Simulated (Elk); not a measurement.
# Magnetic state of CrSe2 from several starts, part 2 of 2

Aim: find out whether CrSe2 carries moments, and which collinear order costs least.

Elk 11.2.3 (patched build); PBEsol with U = 4.40 eV, J = 0.90 eV on Cr d; all-electron APW+lo, Dirac cores, scalar-relativistic bands.

So far. Step 2 (Start 1: ferro +): After 36 cycles the largest moment stands at 2.87 μB.

## (3) Run 2 (antiferro q=(0,1/2,1/2) +-)

Another pattern of signs weighs the neighbour shells otherwise.

The cell is doubled to 6 atoms to hold this order. Its mesh is chosen so that both cells sample the same points.

The input, elk.in:

```
tasks
  0

xctype
  22

rgkmax
  7.0

nempty
  8

swidth
  0.003

reducebf
  0.6

epsengy
  1e-05

maxscl
  100

lmaxi
  2

spinpol
  .true.

sppath
  './'

avec
  6.66707811846 0.00000000000 0.00000000000
  -6.66707811846 11.54771803905 0.00000000000
  -3.33353905923 5.77385901953 10.90943968080

atoms
  2
  'Cr.in'
  2
  0.0000000000 0.0000000000 0.0000000000   0.000000 0.000000 -0.300000
  0.0000000000 0.5000000000 0.0000000000   0.000000 0.000000 0.300000
  'Se.in'
  4
  0.6666666700 0.7902411600 0.7528510100   0.000000 0.000000 0.000000
  0.6666666700 0.2902411600 0.7528510100   0.000000 0.000000 0.000000
  0.3333333300 0.2097588400 0.2471489900   0.000000 0.000000 0.000000
  0.3333333300 0.7097588400 0.2471489900   0.000000 0.000000 0.000000

ngridk
  6 3 6

dft+u
  1 1
  1 2 0.161697 0.033074
```

Run with:

```
$ OMP_NUM_THREADS=4 elk
```

Numbers of over 12 decimals in the logs are rounded to 6 here.

The log of the run:

```text
Warning(init1): few empty states an atom for a second variation :    8.000000000
 they are its basis, with spin, DFT+U, afieldc (12 by default), in Hartree-Fock and RDMFT; 30 and more for pressures
Warning(gndstate): failed to reach self-consistency after 100 loops
Warning(gndstate): forces or DFT+U at lmaxo under 8 : 6
  [figures from our tests cut]: type lmaxo 8 and lmaxapw 10

--- INFO.OUT ---
┌─────────────────────────┐
│ Elk code version 11.2.3 │
└─────────────────────────┘

All units are atomic (Hartree, Bohr, etc.)

┌─────────────────────────────────────────────────┐
│ Ground-state run starting from atomic densities │
└─────────────────────────────────────────────────┘

Lattice vectors :
   6.667078118       0.000000000       0.000000000
  -6.667078118       11.54771804       0.000000000
  -3.333539059       5.773859020       10.90943968

Species : 1 (Cr)
 muffin-tin radius :    2.324810923
 atomic positions (lattice), magnetic fields (Cartesian) :
  1 :   0.00000000  0.00000000  0.00000000    0.00000000  0.00000000 -0.30000000
  2 :   0.00000000  0.50000000  0.00000000    0.00000000  0.00000000  0.30000000

Species : 2 (Se)
 muffin-tin radius :    2.324810923
 atomic positions (lattice), magnetic fields (Cartesian) :
  1 :  -0.33333333 -0.20975884 -0.24714899    0.00000000  0.00000000  0.00000000
  2 :  -0.33333333  0.29024116 -0.24714899    0.00000000  0.00000000  0.00000000
  3 :   0.33333333  0.20975884  0.24714899    0.00000000  0.00000000  0.00000000
  4 :   0.33333333 -0.29024116  0.24714899    0.00000000  0.00000000  0.00000000

Total number of atoms per unit cell :    6
Total muffin-tin volume :    315.7931986
 ratio of muffin-tin to unit cell volume :   0.3759833488

Spin treatment :
 spin-polarised
 global magnetic field (Cartesian) :    0.000000000       0.000000000       0.000000000
 collinear magnetisation in z-direction

Number of Bravais lattice symmetries :    8
Number of crystal symmetries         :    8
Crystal has inversion symmetry
Real symmetric eigensolver will be used

k-point grid :      6     3     6
k-point offset :    0.000000000       0.000000000       0.000000000
k-point set is reduced with full crystal symmetry group
Total number of k-points :       34

Muffin-tin radius times maximum |G+k| :    7.000000000
 using average radius
Maximum |G+k| for APW functions       :    3.010997553
Maximum (1/2)|G+k|²                   :    4.533053132
Maximum |G| for potential and density :    12.00000000
Constant for pseudocharge density :    7
 order of it for each species :   14  14
 order of it for pair densities of each species (exact exchange by exxq0 0: 14) :   10  10
Radial integration step length :    1

G-vector grid sizes :     27    54    49
Number of G-vectors :    24563

Maximum angular momentum used for
 APW functions            :    8
 outer part of muffin-tin :    6

[...]
Total number of local-orbitals :    126

Exchange-correlation functional :     22     0     0
 PBEsol, Phys. Rev. Lett. 100, 136406 (2008)
 gradient requirement :    1
 generalised gradient approximation (GGA)

DFT+U calculation
 fully localised limit (FLL)
 see Phys. Rev. B 52, R5467 (1995)
 species : 1 (Cr), l = 2, U =   0.16169700, J =   0.03307400

Smearing type :    3
 Fermi-Dirac
Smearing width :   0.3000000000E-02
Effective electronic temperature (K) :    947.3250744

Mixing type :    3
 Broyden mixing, J. Phys. A: Math. Gen. 17, L317 (1984)

Kohn-Sham potential initialised from atomic data

┌──────────────────────────────┐
│ Self-consistent loop started │
└──────────────────────────────┘

[... earlier loops left out ...]

┌───────────────────┐
│ Loop number : 100 │
└───────────────────┘

Reached self-consistent loops maximum

Energies :
 Fermi                       :     0.184351
 sum of occupied eigenvalues :     -6848.5655395080
 electron kinetic            :      12068.683530523
 core electron kinetic       :      11034.500544468
 Coulomb                     :     -23442.035460069
 Coulomb potential           :     -18339.002566623
 nuclear-nuclear             :     -1499.3061727029
 electron-nuclear            :     -25579.560247642
 Hartree                     :      3636.8309602755
 Madelung                    :     -14272.534176758
 xc potential                :     -578.09281496570
 xc effective B-field        :    -0.153686
 external B-field            :      0.000000
 exchange                    :     -430.80456726004
 correlation                 :     -10.100325069797
 DFT+U                       :     0.374527
 electron entropic           :    -0.17442581080538E-02
 total energy                :     -11813.884039579
 (external B-field energy excluded from total)

Density of states at Fermi energy :    53.10966086
 (states/Hartree/unit cell)

Estimated indirect band gap :   0.2699080836E-02
 from k-point 30 to k-point 7
Estimated direct band gap   :   0.1262780023E-01
 at k-point 7

Charges :
 core                        :    92.00000000
 valence                     :    92.00000000
 interstitial                :    9.846304920
 muffin-tins (core leakage)
  species : 1 (Cr)
   atom 1                    :    22.54370805     ( -0.2216364390E-06)
   atom 2                    :    22.54370805     ( -0.2216364390E-06)
  species : 2 (Se)
   atom 1                    :    32.26656975     (  0.9625602570E-04)
   atom 2                    :    32.26656975     (  0.9625602570E-04)
   atom 3                    :    32.26656975     (  0.9625602570E-04)
   atom 4                    :    32.26656975     (  0.9625602570E-04)
 total in muffin-tins        :    174.1536951
 total calculated charge     :    183.9982067
 total charge                :    184.0000000
[...]
Moments :
 interstitial                :  -0.4412637729E-16
 muffin-tins
  species : 1 (Cr)
   atom 1                    :   0.8516484922
   atom 2                    :  -0.8516484922
  species : 2 (Se)
   atom 1                    :  -0.7589236271E-02
   atom 2                    :   0.7589236271E-02
   atom 3                    :  -0.7589236271E-02
   atom 4                    :   0.7589236271E-02
 total in muffin-tins        :    0.000000000
 total moment                :  -0.4412637729E-16

┌──────────────────────────────┐
│ Self-consistent loop stopped │
└──────────────────────────────┘

Warning : forces or DFT+U at lmaxo under 8 : 6

Wrote STATE.OUT
```

Wall time 34 min (4 threads of Arm Neoverse V1, shared host); peak memory 0.64 GiB.

No converged result was reached; the numbers in the log don't describe the system.

A smaller mixing step or another start is the usual next try.

After 100 loops the RMS change of the potential stands at 2e-05 Ha, and it does not fall steadily.

## (4) Start 3: no spin polarisation

This run holds no moments, which gives a state to set the others against.

The input, elk.in:

```
tasks
  0

xctype
  22

rgkmax
  7.0

nempty
  8

swidth
  0.003

epsengy
  1e-05

maxscl
  100

lmaxi
  2

sppath
  './'

avec
  6.66707811846 0.00000000000 0.00000000000
  -3.33353905923 5.77385901953 0.00000000000
  0.00000000000 0.00000000000 10.90943968080

atoms
  2
  'Cr.in'
  1
  0.0000000000 0.0000000000 0.0000000000   0.000000 0.000000 0.000000
  'Se.in'
  2
  0.6666666700 0.3333333300 0.7528510100   0.000000 0.000000 0.000000
  0.3333333300 0.6666666700 0.2471489900   0.000000 0.000000 0.000000

ngridk
  6 6 6

dft+u
  1 1
  1 2 0.161697 0.033074
```

Run with:

```
$ OMP_NUM_THREADS=4 elk
```

The log of the run:

```text
Warning(init1): few empty states an atom for a second variation :    8.000000000
 they are its basis, with spin, DFT+U, afieldc (12 by default), in Hartree-Fock and RDMFT; 30 and more for pressures
Warning(gndstate): forces or DFT+U at lmaxo under 8 : 6
  [figures from our tests cut]: type lmaxo 8 and lmaxapw 10

--- INFO.OUT ---
┌─────────────────────────┐
│ Elk code version 11.2.3 │
└─────────────────────────┘

All units are atomic (Hartree, Bohr, etc.)

┌─────────────────────────────────────────────────┐
[...]
muffin-tins (core leakage)
  species : 1 (Cr)
   atom 1                    :    22.52018164     ( -0.2216371815E-06)
  species : 2 (Se)
   atom 1                    :    32.24651532     (  0.9600170163E-04)
   atom 2                    :    32.24651532     (  0.9600170163E-04)
 total in muffin-tins        :    87.01321227
 total calculated charge     :    91.99910210
 total charge                :    92.00000000
 error                       :   0.8979003941E-03

┌──────────────────────────────┐
│ Self-consistent loop stopped │
└──────────────────────────────┘

Warning : forces or DFT+U at lmaxo under 8 : 6

Wrote STATE.OUT

[key lines of the parts left out:]
total energy                :     -5906.8840315417
```

Elapsed: 36 s, on 4 threads; peak memory 0.17 GiB; 2.2 min of CPU time.

This step gave:

| Quantity | Value |
| --- | --- |
| density of states at the Fermi level | 3.332 states/eV/cell |
| final state | non-magnetic (no spin polarisation) |

It lies 2251 meV a seeded atom over the first start.

## (5) Energies of the orders

These are free energies at a smearing of 0.0816 eV, so its entropy term is in the differences. They are divided by the number of seeded atoms, so that cells of unlike size compare. Wavevectors q in the names are fractions of the reciprocal vectors of the first run's cell.

Orders:

| start | final state | typed order kept | energy over the lowest (meV a seeded atom) | largest sphere moment (μB) | net moment (μB a primitive cell) | DOS at the Fermi level (states/eV a primitive cell) | mesh matched | CPU time (s) |
| --- | --- | --- | --- | --- | --- | --- | --- | --- |
| ferro + | ferromagnetic | yes | 0 | 2.865 | 2.678 | 1.514 | yes | 515.9 |
| no spin polarisation | non-magnetic | - | 2251 | 0 | 0 | 3.332 | yes | 129.5 |

## (6) Orbital moments

Orbital moments arise only with spin–orbit coupling, and measured moments hold them.

The run goes on from the saved lowest state, with the moments along the z axis of the cell.

elk.in, as its differences from that of step 4:

```diff
@@ -1,3 +1,4 @@
 tasks
-  0
+  1
+  15
 
@@ -15,2 +16,5 @@
 
+reducebf
+  0.6
+
 epsengy
@@ -22,3 +26,12 @@
 lmaxi
-  2
+  3
+
+spinpol
+  .true.
+
+spinorb
+  .true.
+
+cmagz
+  .true.
 
@@ -36,3 +49,3 @@
   1
-  0.0000000000 0.0000000000 0.0000000000   0.000000 0.000000 0.000000
+  0.0000000000 0.0000000000 0.0000000000   0.000000 0.000000 -0.000300
   'Se.in'
```

Run with:

```
$ OMP_NUM_THREADS=4 elk
```

The log of the run:

```text
Warning(gndstate): forces or DFT+U at lmaxo under 8 : 6
  [figures from our tests cut]: type lmaxo 8 and lmaxapw 10
Warning(chksvso): spin-orbit splittings by the second variation are low [figures from our tests cut]: local-orbitals by j (lorbdm 7 and 8, zora) mend levels alone
Warning(init1): few empty states an atom for a second variation :    8.000000000
 they are its basis, with spin, DFT+U, afieldc (12 by default), in Hartree-Fock and RDMFT; 30 and more for pressures

--- INFO.OUT ---
┌─────────────────────────┐
│ Elk code version 11.2.3 │
└─────────────────────────┘

All units are atomic (Hartree, Bohr, etc.)

┌──────────────────────────────────────────┐
│ Ground-state run resuming from STATE.OUT │
└──────────────────────────────────────────┘

Lattice vectors :
   6.667078118       0.000000000       0.000000000
  -3.333539059       5.773859020       0.000000000
   0.000000000       0.000000000       10.90943968

Species : 1 (Cr)
 parameters loaded from : Cr.in
 name : chromium
 nuclear charge    :   -24.00000000
 electronic charge :    24.00000000
 atomic mass :    94783.09202
 muffin-tin radius :    2.324810923
 number of radial points in muffin-tin :    993
 inner part over the whole radius :   0.9951229075E-02
 number on inner part of muffin-tin    :    699
 approximate nuclear radius :   0.6987106690E-04
 number of mesh points to nuclear radius :    329
 atomic positions (lattice), magnetic fields (Cartesian) :
  1 :   0.00000000  0.00000000  0.00000000    0.00000000  0.00000000  0.00000000

Species : 2 (Se)
 parameters loaded from : Se.in
 name : selenium
 nuclear charge    :   -34.00000000
 electronic charge :    34.00000000
 atomic mass :    143935.2749
 muffin-tin radius :    2.324810923
 number of radial points in muffin-tin :    993
 inner part over the whole radius :   0.9911049340E-02
 number on inner part of muffin-tin    :    702
 approximate nuclear radius :   0.7785908700E-04
 number of mesh points to nuclear radius :    343
 atomic positions (lattice), magnetic fields (Cartesian) :
  1 :  -0.33333333  0.33333333 -0.24714899    0.00000000  0.00000000  0.00000000
  2 :   0.33333333 -0.33333333  0.24714899    0.00000000  0.00000000  0.00000000

Total number of atoms per unit cell :    3
Total muffin-tin volume :    157.8965993
 ratio of muffin-tin to unit cell volume :   0.3759833488

Spin treatment :
 spin-polarised
 spin-orbit coupling
 global magnetic field (Cartesian) :    0.000000000       0.000000000       0.000000000
 collinear magnetisation in z-direction

Number of Bravais lattice symmetries :   24
Number of crystal symmetries         :    6
Crystal has inversion symmetry
Real symmetric eigensolver will be used

k-point grid :      6     6     6
k-point offset :    0.000000000       0.000000000       0.000000000
k-point set is reduced with full crystal symmetry group
Total number of k-points :       44

Muffin-tin radius times maximum |G+k| :    7.000000000
 using average radius
Maximum |G+k| for APW functions       :    3.010997553
Maximum (1/2)|G+k|²                   :    4.533053132
Maximum |G| for potential and density :    12.00000000
Constant for pseudocharge density :    7
 order of it for each species :   14  14
 order of it for pair densities of each species (exact exchange by exxq0 0: 14) :   10  10
Radial integration step length :    1

G-vector grid sizes :     27    27    42
Number of G-vectors :    12287

Maximum angular momentum used for
 APW functions            :    8
 outer part of muffin-tin :    6
 inner part of muffin-tin :    3

Number of empty states         :     24
Total number of valence states :     96
Total number of core states    :     46

Third-order local-orbitals added for an l without core states : T
Total number of local-orbitals :     63

Exchange-correlation functional :     22     0     0
 PBEsol, Phys. Rev. Lett. 100, 136406 (2008)
 gradient requirement :    1
 generalised gradient approximation (GGA)

DFT+U calculation
 fully localised limit (FLL)
 see Phys. Rev. B 52, R5467 (1995)
 species : 1 (Cr), l = 2, U =   0.16169700, J =   0.03307400

Smearing type :    3
 Fermi-Dirac
Smearing width :   0.3000000000E-02
Effective electronic temperature (K) :    947.3250744

Mixing type :    3
 Broyden mixing, J. Phys. A: Math. Gen. 17, L317 (1984)

Potential read in from STATE.OUT

┌──────────────────────────────┐
│ Self-consistent loop started │
└──────────────────────────────┘

[... earlier loops left out ...]

┌──────────────────┐
│ Loop number : 14 │
└──────────────────┘

Energies :
 Fermi                       :     0.179528
 sum of occupied eigenvalues :     -3424.1149658893
 electron kinetic            :      6034.4432312399
 core electron kinetic       :      5517.2544440208
 Coulomb                     :     -11721.077200161
 Coulomb potential           :     -9169.3521760397
 nuclear-nuclear             :     -749.65308635128
 electron-nuclear            :     -12790.058363018
 Hartree                     :      1818.6342492088
 Madelung                    :     -7136.4011121410
 xc potential                :     -289.03189209084
 xc effective B-field        :    -0.174129
 external B-field            :      0.000000
 exchange                    :     -215.47102928042
 correlation                 :     -5.042191
 DFT+U                       :     0.179955
 electron entropic           :    -0.11726463479086E-02
 total energy                :     -5906.9684074977
 (external B-field energy excluded from total)

Density of states at Fermi energy :    39.63385767
 (states/Hartree/unit cell)

Estimated indirect band gap :   0.1362851695E-02
 from k-point 39 to k-point 24
Estimated direct band gap   :   0.4805868894E-02
 at k-point 13

Charges :
 core                        :    46.00000000
 valence                     :    46.00000000
 interstitial                :    4.909176777
 muffin-tins (core leakage)
  species : 1 (Cr)
   atom 1                    :    22.55300959     ( -0.2216362169E-06)
  species : 2 (Se)
   atom 1                    :    32.26890681     (  0.9629368775E-04)
   atom 2                    :    32.26890681     (  0.9629368775E-04)
 total in muffin-tins        :    87.09082322
 total calculated charge     :    91.99911737
 total charge                :    92.00000000
 error                       :   0.8826339690E-03

Moments :
 interstitial                :   0.1251092187
 muffin-tins
  species : 1 (Cr)
   atom 1                    :    2.866501755
  species : 2 (Se)
   atom 1                    :  -0.1546021875
   atom 2                    :  -0.1546021875
 total in muffin-tins        :    2.557297380
 total moment                :    2.682406599

┌──────────────────────────────┐
│ Self-consistent loop stopped │
└──────────────────────────────┘

Warning : forces or DFT+U at lmaxo under 8 : 6

Wrote STATE.OUT
```

Wall time 2.2 min (4 threads); peak memory 0.35 GiB.

Spin moment in the muffin-tin sphere by atom:

| atom | spin moment in the muffin-tin sphere (μB) |
| --- | --- |
| Cr1 | 2.87 |
| Se2 | -0.15 |
| Se3 | -0.15 |

This step gave:

```yaml
density_of_states_at_the_fermi_level: 1.457 states/eV/cell
moment_between_the_spheres: 0.1251 μB
magnetization: 2.682 μB
final_state: ferromagnetic
```

Orbital moment <L> in the sphere by atom:

| atom | x (μB) | y (μB) | z (μB) | size |
| --- | --- | --- | --- | --- |
| Cr1 | 0.0000 | 0.0000 | -0.0223 | 0.0223 |
| Se2 | 0.0000 | 0.0000 | -0.0015 | 0.0015 |
| Se3 | 0.0000 | 0.0000 | -0.0015 | 0.0015 |

## (7) Outcome

| Property | Result |
| --- | --- |
| lower run | with moments |
| largest site moment | 2.87 μB |
| next state | non-magnetic, 2251 meV a seeded atom higher |
| run without spin seeds, over the lowest | 2251 meV a seeded atom |
| with spin–orbit coupling: largest spin moment and its orbital moment | 2.87 and -0.0223 μB |

No opposed order could be compared. The parallel start holds moments up to 2.87 μB. 1 start gave no converged result and is missing from the ranking; where cut off, the energy had nearly settled, +673.5 meV a seeded atom from the lowest. Under a U a spinless open shell is left with part-filled orbitals, which the U penalises, so its energy is no clean measure of what the moments gain. The orbital moment is almost quenched. No antiferromagnetic order was obtained, so the session says nothing on how the moments order. The net moment is no whole number, as in a metal, where a U can create or inflate moments that the crystal lacks. With a GGA and lmaxo under 10 this build's totals carry angular errors that reach some ten meV an atom in oxides, so smaller differences are in doubt.

[Logs and program files are shortened in this print: banners, set-up blocks, solver, clock and traceback lines can be left out without a mark of their own.]

[Logs are printed without paths, hosts, clocks, repeated set-up lines and the standing remarks that a program may print on its own settings, such as how far it seeks lower states.]

[Hosts, paths, dates, database ids (printed as entryN), source tags and the programs' standing remarks are cut or masked in the printed files.]

[Where a cell is said to come from a database of computed structures, the database is the Materials Project.]
